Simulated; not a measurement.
# TaC (Fm-3m): coupling and resistivity against added charge

Aim: follow the density of states, λ and the resistivity of TaC (Fm-3m) as electrons are added or removed on a uniform background.

Main program and level: unnamed code; DFT PBE, scalar-relativistic, plane waves, PAW; PAW set soft_1.

**What experiment says.**

For TaC (pressed powder pellet), “Superconductivity and topological aspects of the rock-salt carbides NbC and TaC” (2020, arxiv:2006.02321) gives, by specific heat: Sommerfeld coefficient γ (normal-state electronic specific-heat coefficient) 3.1 ± 0.8 mJ/(mol K²).

### Step 1. Starting point

Symmetry: Fm-3m, No. 225, cubic system. The conventional cell has a = 4.446 Å, b = 4.446 Å, c = 4.446 Å, α = 90.00°, β = 90.00°, γ = 90.00°. Nearest to Ta lie 6 C at 2.22 Å. C has 6 Ta at 2.22 Å nearest. Farther neighbours are not listed.

### Step 2. Relaxation

Lattice constant and positions set the bands and the force constants, so the cell is relaxed first.

The input, input.yaml:

```yaml
crystal:
  lattice:
    - [0.0, 2.223, 2.223]
    - [2.223, 0.0, 2.223]
    - [2.223, 2.223, 0.0]
  atoms:
    - { symbol: Ta, position: [0.0, 0.0, 0.0] }
    - { symbol: C, position: [0.5, 0.5, 0.5] }
kpoints:
  mp_grid: { grid: [12, 12, 12] }
hamiltonian:
  xc: pbe
  pseudopotentials: { kind: paw, paw: { folder: soft_1 } }
scf:
  occupations: { method: gaussian, width: 0.1 }
output:
  forces: true
  stress: true
  eigenvalues: true
relax:
  adjacent_minimum: "off"
  f_tol: 0.005
  max_steps: 80
  cell: { stress_tol: 0.05 }
```

Command:

```bash
$ dft run input.yaml --threads 8 --pin off --max-ram 20480MiB --backend cpu --events-out ev --progress --plain --runs-dir out
```

Numbers of over 12 decimals in the logs are rounded to 6 here.

Log:

```text
[the first part of the log is left out]
  E_hartree    = 197.726071
  E_xc         = -369.203151
  E_vxc        = -292.925208  (∫ρ·V_xc dr)
  E_paw        = -8404.609719  (= ΣΔE_a)
  E_vpaw       = -110.726682  (= ΣTr[D̂ρ^β])
  E_aug_tail   = 0.000121  (compensation charges beyond the density's cutoff)
  E_ewald      = -1546.745245
  E_smearing   = -0.005119  (= −TS)
  E_closure    = -0.000000  (closes the sum)
  Σ components = -10185.373122   (vs F -10185.373122, Δ=0.00e0)
--- Forces (eV/Å), atoms counted from 1 ---
  atom   1  Ta     0.00000000     0.00000000    -0.00000000
  atom   2  C     -0.00000000     0.00000000     0.00000000
  max |Σ_I F_I| component: 2.26e-29 eV/Å
--- Stress (GPa, compression-positive) ---
        0.026504      -0.000000      -0.000000
       -0.000000       0.026504      -0.000000
       -0.000000      -0.000000       0.026504
  P = ⅓ Tr σ = 0.0265 GPa (0.265 kbar)
--- Band table (eV; the first three rows and the last of 72) ---
  k-point 0: bands = ["-49.1686", "-15.4199", "-15.4199", "-15.4199", "4.9119", "18.3216", "18.3216", "18.3216", "19.1230", "19.1230", "19.1230", "20.2768", "20.2768"]
  k-point 1: bands = ["-49.1657", "-15.4683", "-15.4248", "-15.4248", "5.1029", "17.3912", "17.7906", "17.7906", "18.8018", "18.8018", "19.6426", "21.5100", "21.5100"]
  k-point 2: bands = ["-49.1577", "-15.5982", "-15.4380", "-15.4380", "5.6503", "15.9400", "16.5974", "16.5974", "19.2563", "19.2563", "20.1311", "23.3582", "23.3582"]
  k-point 71: bands = ["-49.1106", "-15.8444", "-15.8444", "-15.6678", "7.8695", "14.3832", "14.6686", "14.6686", "21.2070", "21.2070", "23.6621", "24.4952", "25.8639"]
--- Relaxed structure (4 steps of the walk, 4 accepted, 1 SCFs on fresh bases) ---
  F+E_penalty+E_count = -10185.37312159 eV   max|allowed force component| = 2.025e-29 eV/Å   (the final SCF, on the basis selected at the relaxed cell)
  cell:  # Å, volume = 22.4151 Å³
    - [0, 2.237879, 2.237879]
    - [2.237879, 0, 2.237879]
    - [2.237879, 2.237879, 0]
  atoms:
    - { symbol: Ta, position: [0, 0, 0] }
    - { symbol: C, position: [0.500000, 0.500000, 0.500000] }
```

Run time: 2.9 s. Hardware: 8 threads of AMD EPYC 7R43, shared host; peak memory 0.31 GiB.

Relaxation path:

| step | energy less that of the first step (eV) | largest force component (eV/Å) | pressure (GPa) | volume (Å³) |
| --- | --- | --- | --- | --- |
| 1 | 0.0000 | 0.0000 | 6.80 | 21.97 |
| 2 | -0.0057 | 0.0000 | -3.53 | 22.66 |
| 3 | -0.0087 | 0.0000 | -0.11 | 22.42 |
| 4 | -0.0087 | 0.0000 | 0.00 | 22.42 |
| 5 | -0.0093 | 0.0000 | 0.03 | 22.42 |

The log counts 1 steps on a newly chosen plane-wave basis, not all of them marked here; energy and pressure can jump at such steps.

| conventional cell, symmetrised | before | after | change |
| --- | --- | --- | --- |
| a (Å) | 4.446 | 4.476 | +0.7 % |
| b (Å) | 4.446 | 4.476 | +0.7 % |
| c (Å) | 4.446 | 4.476 | +0.7 % |
| volume (Å³/atom) | 10.99 | 11.21 | +2.0 % |

The relaxed structure:

```
Ta C
1.0
     0.00000    2.23788    2.23788
     2.23788    0.00000    2.23788
     2.23788    2.23788    0.00000
Ta C
1 1
Cartesian
  0.0000 0.0000 0.0000
  2.2379 2.2379 2.2379
```

This step gave:

- pressure: 0.02650 GPa
- volume per atom: 11.21 Å³/atom
- metallic on mesh: yes
- gap on the k-mesh: 0 eV

The largest force is now zero by symmetry and the largest stress component 0.027 GPa, small enough for phonons.

### Step 3. Resistivity: q 4×4×4, k 12×12×12, scattering 16×16×16

Phonons, couplings and the Boltzmann equation in one run.

The input, input.yaml:

```yaml
crystal:
  lattice:
    - [0.0, 2.237879136, 2.237879136]
    - [2.237879136, 0.0, 2.237879136]
    - [2.237879136, 2.237879136, 0.0]
  atoms:
    - { symbol: Ta, position: [0.0, 0.0, 0.0] }
    - { symbol: C, position: [0.5, 0.5, 0.5] }
kpoints:
  mp_grid: { grid: [12, 12, 12] }
hamiltonian:
  xc: pbe
  pseudopotentials: { kind: paw, paw: { folder: soft_1 } }
scf:
  occupations: { method: methfessel_paxton, width: 0.2 }
output:
  eigenvalues: true
phonons:
  method: dfpt
  qmesh: [4, 4, 4]
  temperatures: { t_max: 1000, t_step: 50 }
  qpath:
    path:
      - [[0.0, 0.0, 0.0], [0.5, 0.0, 0.5], [0.625, 0.25, 0.625]]
      - [[0.375, 0.375, 0.75], [0.0, 0.0, 0.0], [0.5, 0.5, 0.5], [0.5, 0.25, 0.75], [0.5, 0.0, 0.5]]
    npoints: 10
  electrical_resistivity:
    mesh: [16, 16, 16]
    temperatures: [50.0, 80.0, 100.0, 150.0, 200.0, 273.0, 300.0, 400.0, 500.0, 600.0]
  superconductivity: { mesh: [16, 16, 16], eliashberg_equations: false }
```

Log:

```text
[...]
Crystal: 2 atoms, lattice volume = 22.415 Å³
Basis set: ecut = 420 eV, 411 PW (Γ), exchange–correlation on 48×48×48 points (8 copies of the dense FFT grid, shifted against one another)
Bands: 13, of which v1, the nominal top of the filled ones, is band 9 counted from 1 (8 counted from 0)
Symmetry: 48 space group operations
k-points: 72 of 1728
[...]
SCF iter   1: F=—  HF=-10186.342082 eV  |F-HF|=—  |Δ(HF+E_count)|=         —  Δρ=1.10e-1  dr2=3.86e0  ethr=3.10e-3  ⟨swp⟩=5.0  Hψ=10097  notcnv=0
automatic band count: the SCF goes on with 17 bands, as 13 were too few: they end inside the smearing window of the response
[...]
SCF iter   2: F=—  HF=-10185.922651 eV  |F-HF|=—  |Δ(HF+E_count)|=   4.19e-1  S|Δr|=    0.00e0  Δρ=8.22e-2  dr2=2.18e0  ethr=3.10e-3  ⟨swp⟩=1.8  Hψ=1892  notcnv=0  defer=65
[...]
SCF iter   9: F=-10185.371760 eV  HF=-10185.371760 eV  |F-HF|=0.00e0  |Δ(HF+E_count)|=    0.00e0  S|Δr|=    0.00e0  Δρ=3.12e-8  dr2=1.31e-13  ethr=1.00e-12  ⟨swp⟩=10.1  Hψ=5561  notcnv=0
SCF 1 converged in 9 iterations: F = -10185.371760 eV  dr2 = 1.31e-13
[...]
phonons: the bands overlap, so this run is a metal and interpolates without the dipole-dipole term. If the crystal is really an insulator or semiconductor, its LO-TO splitting is missing
NSCF: frozen V_eff on 72 k-points
[...]
DFPT response loops at q = (0, 0, 0) (fractional): preconditioner auto → Kerker (q_TF=auto, 2.605 Å⁻¹) (partly filled bands, converged f_vac=0.000); β = 1.00, the filter's whole step (`scf.mixing.beta` (0.50) is not read by the response loops under this deck's `scf.mixing.preconditioner`; to damp them name `kerker` or `kerker_dos`, under which they read `scf.mixing.beta`, and type it under 1.00, their step now; both keys bind the ground state too); Broyden in place of MSR1
[...]
Bands: 17, of which v1, the nominal top of the filled ones, is band 9 counted from 1 (8 counted from 0)
SCF iter   1: F=—  HF=-10186.342082 eV  |F-HF|=—  |Δ(HF+E_count)|=         —  Δρ=1.10e-1  dr2=3.86e0  ethr=3.10e-3  ⟨swp⟩=5.0  Hψ=5505  notcnv=0
[...]
SCF iter   9: F=-10185.371760 eV  HF=-10185.371760 eV  |F-HF|=5.46e-12  |Δ(HF+E_count)|=    0.00e0  S|Δr|=    0.00e0  Δρ=3.12e-8  dr2=1.28e-13  ethr=1.00e-12  ⟨swp⟩=2.1  Hψ=2141  notcnv=0
SCF 2 converged in 9 iterations: F = -10185.371760 eV  dr2 = 1.28e-13
[...]
SCF converged after 9 iterations
Stability not checked: this state was not tested for a lower state beside it, because cold or Methfessel-Paxton smearing, or corrected tetrahedra, fill the levels in a way that the test cannot read (fill_not_monotonic; see scf.lower_state_search)
Free energy (F): -10185.371760 eV
[...]
Internal energy: -10185.368650 eV  (E = F + TS)
E sigma→0 (E₀):  -10185.370983 eV
Entropy (-TS):   -0.003111 eV (-1.555 meV/atom)
Fermi energy:    19.602040 eV
[...]
--- Band table (eV; the first three rows and the last of 72) ---
  k-point 0: bands = [... 5 lower, 18.3214, 18.3214, 18.3214, 19.1235, 19.1235, 19.1235, 20.2766, 20.2766, ... 4 higher]
  k-point 1: bands = [... 5 lower, 17.3912, 17.7907, 17.7907, 18.8017, 18.8017, 19.6428, 21.5100, 21.5100, ... 4 higher]
  k-point 2: bands = [... 5 lower, 15.9402, 16.5976, 16.5976, 19.2561, 19.2561, 20.1312, 23.3583, 23.3583, ... 4 higher]
  k-point 71: bands = [... 5 lower, 14.3834, 14.6687, 14.6687, 21.2071, 21.2071, 23.6617, 24.4951, 25.8638, ... 4 higher]
--- Phonons (Γ-DFPT): 2 representative perturbations + reference (Σ response iterations 8) ---
  ASR residual: 2.329e-5 → 0.000e0 eV/Å²; symmetrization residual: 1.004e-7 eV/Å²
  ASR residual per site (eV/Å²): 1.54e-5 2.33e-5
  Γ frequencies (cm⁻¹): 0.00 0.00 0.00 544.35 544.35 544.35
--- Phonons (arbitrary-q DFPT): 8 irreducible q on the 4×4×4 mesh ---
  q = [0.0000, 0.0000, 0.0000] (star 1, of the zone-centre solve; hermiticity 1.64e-8, symmetrization 1.28e-13): -0.00 -0.00 -0.00 544.35 544.35 544.35
  q = [0.0000, 0.0000, 0.2500] (star 8, 2 solved perturbations on 936 of 1728 k-point pairs; hermiticity 3.57e-8, symmetrization 7.06e-14): 103.52 103.52 159.46 584.17 584.17 621.46
[...]
q = [0.0000, 0.2500, 0.2500] (star 6, 4 solved perturbations in 1608 linear systems a pass and spin channel, the states on 510 of 1728 k-point pairs; hermiticity 8.75e-9, symmetrization 4.08e-14): 113.27 113.27 141.58 545.38 545.38 637.77
[...]
sum rule: each row above includes the acoustic sum rule's correction from the zone centre's row sums; it moved no ω² by more than (0.73 cm⁻¹)²
  mesh force constants: q→R imaginary residual 3.06e-18; ASR residual 2.329e-5 → 0.000e0 eV/Å²; symmetrization residual 1.066e-14 eV/Å²
  interpolated dispersion: 62 rows × 6 modes
  density of states and harmonic sums: on the 24×24×24 q-mesh, interpolated from the force constants of a 4×4×4 supercell (no non-analytic term)
  largest difference from the sums on the solved wave vectors: F 8.39e-3 eV, S 1.24e-5 and C_V 4.02e-6 eV/K
  zero-point energy: 0.134905 eV/cell   skipped modes (ω ≤ 0): 3   left out of the sums: 3.62e-5 of the cell's modes: C_V's classical limit lies that fraction below 3 k_B per atom; for a crystal, a wire or a layer, F and S can be off by more, and a phonons.interpolated_qmesh denser along its periods is the remedy for the sampling
--- Electrical resistivity: potentials and phonons of a 4×4×4 supercell ---
  scattering by harmonic phonons alone, with no dipole-dipole term; scattering by other electrons, impurities, surfaces and spin disorder is left out, and so is spin–orbit coupling
  the resistivity is that of a variational response, whose dependence on the energy is improved iteratively
  at the Fermi level of each mesh (of a tensor a third of its trace):
           mesh   spin    states/(eV spin)  plasma energy (eV)         λ      λ_tr    ħω_log (meV)
       16×16×16                     0.3142              8.1681    0.7911    1.0428          21.501
          8×8×8                     0.3156              8.0328    0.7745    1.0024          21.759
          4×4×4                     0.3361              7.7919    0.7976    1.0211          21.328
  resistivity on the deck's mesh, µΩ·cm:
     T (K)       trace/3  mesh converged            xx            yy            zz    lowest order   relaxation time
     50.00     6.7065e-1              no     6.7065e-1     6.7065e-1     6.7065e-1        1.0336e0         5.8136e-1
     80.00      2.4312e0              no      2.4312e0      2.4312e0      2.4312e0        2.7873e0          1.8701e0
    100.00      3.6793e0              no      3.6793e0      3.6793e0      3.6793e0        3.9947e0          2.7906e0
    150.00      6.7017e0             yes      6.7017e0      6.7017e0      6.7017e0        7.0365e0          5.0855e0
    200.00      9.7819e0             yes      9.7819e0      9.7819e0      9.7819e0        1.0197e1          7.4760e0
    273.00      1.4451e1             yes      1.4451e1      1.4451e1      1.4451e1        1.4978e1          1.1144e1
    300.00      1.6203e1             yes      1.6203e1      1.6203e1      1.6203e1        1.6766e1          1.2526e1
    400.00      2.2691e1             yes      2.2691e1      2.2691e1      2.2691e1        2.3390e1          1.7657e1
    500.00      2.9119e1             yes      2.9119e1      2.9119e1      2.9119e1        2.9960e1          2.2743e1
    600.00      3.5478e1             yes      3.5478e1      3.5478e1      3.5478e1        3.6469e1          2.7773e1
  mean free path at 50 K (of a tensor a third of its trace): 146 nm by what each carries, 106 by the Fermi surface alone
  Hall coefficient in a weak field at 50 K (a third of the trace): -1.362e-10 m³/C (as a tensor it moves by 13.3 % between the two finest meshes); by each state's relaxation time: -1.095e-10 m³/C; by a constant relaxation time: -1.027e-10 m³/C
[...]
the resistivity times a path that all electrons share, by the Fermi surface of the deck's mesh alone (a third of the trace): 7.088e-16 Ω·m²
  not converged in the mesh (λ; λ_tr; the resistivity at 50 K by 5.40 %; the resistivity at 80 K by 3.25 %; the resistivity at 100 K by 2.16 %): between neighbouring meshes, the two finest first, λ moves by 2.10 % and 2.99 %, λ_tr by 3.87 % and 1.86 % and the resistivity by up to 5.40 % and 9.31 %; an estimate, no bound, puts it up to 2.1e-7 % above the Boltzmann equation's exact value after up to 5 iterations (at most 30 are made, fewer where the estimate is under 1.0e-6 % of each spin channel's own resistivity)
  vibrations of 64 cells: unjudged by the run; compare a larger repeat
  the changes of the potential over all sites missed a rigid shift's by 0.00 % (the site terms' by 0.03 %)
  at the force constants' own smearing the fine mesh and the k-points of their solves give squared frequencies that differ by 59.1 % of the larger at the most, at (0, 0, -0.5)
--- Superconductivity: potentials and phonons of a 4×4×4 supercell ---
  pairing by harmonic phonons, in the closed forms alone; spin fluctuations are left out, and so is spin–orbit coupling
           mesh         λ    ħω_log (meV)  μ* declared at (meV)
       16×16×16    0.7911          21.501               37.807
          8×8×8    0.7745          21.759               37.846
          4×4×4    0.7976          21.328               36.860
  λ by the species' shares of the modes' patterns: Ta 0.6136, C 0.1775
  transition temperature on the deck's mesh (K), isotropic and anisotropic, restricted to the Fermi surface (FSR) and over the full bandwidth (FBW), and the last with the density of states resolved in a narrower window:
        μ*   McMillan   Allen–Dynes      iso. FSR      iso. FBW    aniso. FSR    aniso. FBW  narrow window
      0.08     12.996        13.776             -             -             -             -              -
      0.10     11.426        12.041             -             -             -             -              -
      0.12      9.921        10.404             -             -             -             -              -
      0.13      9.196         9.623             -             -             -             -              -
      0.14      8.490         8.867             -             -             -             -              -
      0.16      7.145         7.435             -             -             -             -              -
      0.20      4.753         4.917             -             -             -             -              -
  not judged without the Eliashberg equations: between neighbouring meshes, the two finest first, λ moves by 2.10 % and 2.99 %
  vibrations of 64 cells: unjudged by the run; compare a larger repeat
[...]
```

The job ended after 4.5 min (8 threads; peak memory 4.7 GiB; 33 min of CPU time).

The column dr2 measures how far the density is from self-consistency, as an energy; F and HF (Harris–Foulkes) agree once it is small.

This step gave:

| Item | Value |
| --- | --- |
| zero point energy | 0.1349 eV/cell |
| share of imaginary modes in the plain interpolation between solved wavevectors | 0 |
| highest frequency, solved or plainly interpolated | 649.0 cm⁻¹ |
| Debye temperature (second moment) | 802 K |
| resistivity at 300 K | 16.2 μΩ cm |
| coupling constant λ | 0.7911 |
| density of states at the Fermi level | 0.3142 states/eV a spin and cell |
| log mean phonon energy ħω_log | 21.5 meV |
| transport coupling constant λ_tr | 1.043, 1.043, 1.043 (xx, yy, zz) |
| Drude plasma energy | 8.168, 8.168, 8.168 eV (xx, yy, zz) |
| resistivity times mean free path | 7.088, 7.088, 7.088 × 10⁻¹⁶ Ω m² (xx, yy, zz) |
| second-moment phonon energy ħω₂ | 37.81 meV |
| coupling λ by branch | 0.28, 0.176, 0.16, 0.0552, 0.0542, 0.0662 (branches by rank of frequency) |

Solved on the 4×4×4 mesh alone; all other wavevectors are interpolated. Phonon branches along the path, in cm⁻¹:

| point | branch 1 | branch 2 | branch 3 | branch 4 | branch 5 | branch 6 |
| --- | --- | --- | --- | --- | --- | --- |
| Γ | 0 | 0 | 0 | 544 | 544 | 544 |
| halfway | 113 | 113 | 142 | 545 | 545 | 638 |
| X | 146 | 146 | 168 | 569 | 569 | 607 |
| halfway | 142 | 155 | 166 | 576 | 582 | 598 |
| U | 128 | 159 | 160 | 578 | 593 | 608 |
| jump to K | 128 | 159 | 160 | 578 | 593 | 608 |
| halfway | 99 | 128 | 145 | 551 | 601 | 634 |
| Γ | 0 | 0 | 0 | 544 | 544 | 544 |
| halfway | 104 | 104 | 160 | 584 | 584 | 622 |
| L | 72 | 72 | 81 | 607 | 607 | 649 |
| halfway | 107 | 126 | 145 | 591 | 597 | 630 |
| W | 116 | 158 | 158 | 577 | 577 | 598 |
| halfway | 137 | 160 | 163 | 580 | 586 | 591 |
| X | 146 | 146 | 168 | 569 | 569 | 607 |

The phonon branches as a text plot (rows in cm⁻¹):

```
    635 |    *****          *****            ***********
    608 |   *     ****** ***********       ** ********* ****  ***
    581 |  *         ******      ****     ****        ***********
    554 |************      ****************
    527 |
    500 |
    473 |
    446 |
    419 |
    392 |
    365 |
    338 |
    311 |
    284 |
    257 |
    230 |
    203 |
    176 |           *****                                     ***
    149 |    ***********************       ****       ***********
    122 |   *  **        *** *****        *    *    **********
     95 |  * **             *********    * ****** *****
     68 |  **                       **    *     ***
     41 | *                          *  **
     14 |*                            **
         Γ           X  U|K            Γ         L        W     X
```

The Eliashberg function α²F has structure finer than the step of the table below, so its rows give means over 2 meV, whole bins alone (the curve runs from 0.323 to 82.5 meV). Peaks (meV: height): α²F 13.3: 0.607, 19.1: 0.709, 74.7: 1.07, 76.6: 0.662; α²F tr 13.3: 0.959, 19.1: 0.882, 74.7: 1.27, 76.6: 0.760.

Table of Eliashberg function α²F by phonon energy; means over each step:

| phonon energy (meV) | α²F | α²F tr |
| --- | --- | --- |
| 2 | 2.1e-5 | 0 |
| 4 | 3.5e-4 | 8.0e-5 |
| 6 | 0.00113 | 3.3e-4 |
| 8 | 0.00271 | 0.00117 |
| 10 | 0.0358 | 0.0494 |
| 12 | 0.408 | 0.591 |
| 14 | 0.516 | 0.779 |
| 16 | 0.460 | 0.656 |
| 18 | 0.444 | 0.567 |
| 20 | 0.498 | 0.593 |
| 22 | 0.0215 | 0.0211 |
| 24 | 0 | 0 |
| 26 | 0 | 0 |
| 28 | 0 | 0 |
| 30 | 0 | 0 |
| 32 | 0 | 0 |
| 34 | 0 | 0 |
| 36 | 0 | 0 |
| 38 | 0 | 0 |
| 40 | 0 | 0 |
| 42 | 0 | 0 |
| 44 | 0 | 0 |
| 46 | 0 | 0 |
| 48 | 0 | 0 |
| 50 | 0 | 0 |
| 52 | 0 | 0 |
| 54 | 0 | 0 |
| 56 | 0 | 0 |
| 58 | 0 | 0 |
| 60 | 0 | 0 |
| 62 | 0 | 0 |
| 64 | 0 | 0 |
| 66 | 0.00193 | 9.9e-4 |
| 68 | 0.169 | 0.131 |
| 70 | 0.315 | 0.287 |
| 72 | 0.501 | 0.477 |
| 74 | 0.734 | 0.810 |
| 76 | 0.654 | 0.780 |
| 78 | 0.497 | 0.605 |
| 80 | 0.330 | 0.417 |

Resistivity, by row:

| T (K) | ρ_xx (μΩ cm) | ρ_yy | ρ_zz | ρ by Ziman's lowest order, mean | ρ by relaxation times, mean | within 2 % of the coarser mesh |
| --- | --- | --- | --- | --- | --- | --- |
| 50 | 0.6707 | 0.6707 | 0.6707 | 1.034 | 0.5814 | no |
| 80 | 2.431 | 2.431 | 2.431 | 2.787 | 1.87 | no |
| 100 | 3.679 | 3.679 | 3.679 | 3.995 | 2.791 | no |
| 150 | 6.702 | 6.702 | 6.702 | 7.036 | 5.085 | yes |
| 200 | 9.782 | 9.782 | 9.782 | 10.2 | 7.476 | yes |
| 273 | 14.45 | 14.45 | 14.45 | 14.98 | 11.14 | yes |
| 300 | 16.2 | 16.2 | 16.2 | 16.77 | 12.53 | yes |
| 400 | 22.69 | 22.69 | 22.69 | 23.39 | 17.66 | yes |
| 500 | 29.12 | 29.12 | 29.12 | 29.96 | 22.74 | yes |
| 600 | 35.48 | 35.48 | 35.48 | 36.47 | 27.77 | yes |

[end of part 1 of 6]

[Logs are printed without paths, hosts, clocks, repeated set-up lines and the standing remarks that a program may print on its own settings, such as how far it seeks lower states.]

[Hosts, paths, dates, database ids (printed as entryN), source tags and the programs' standing remarks are cut or masked in the printed files.]
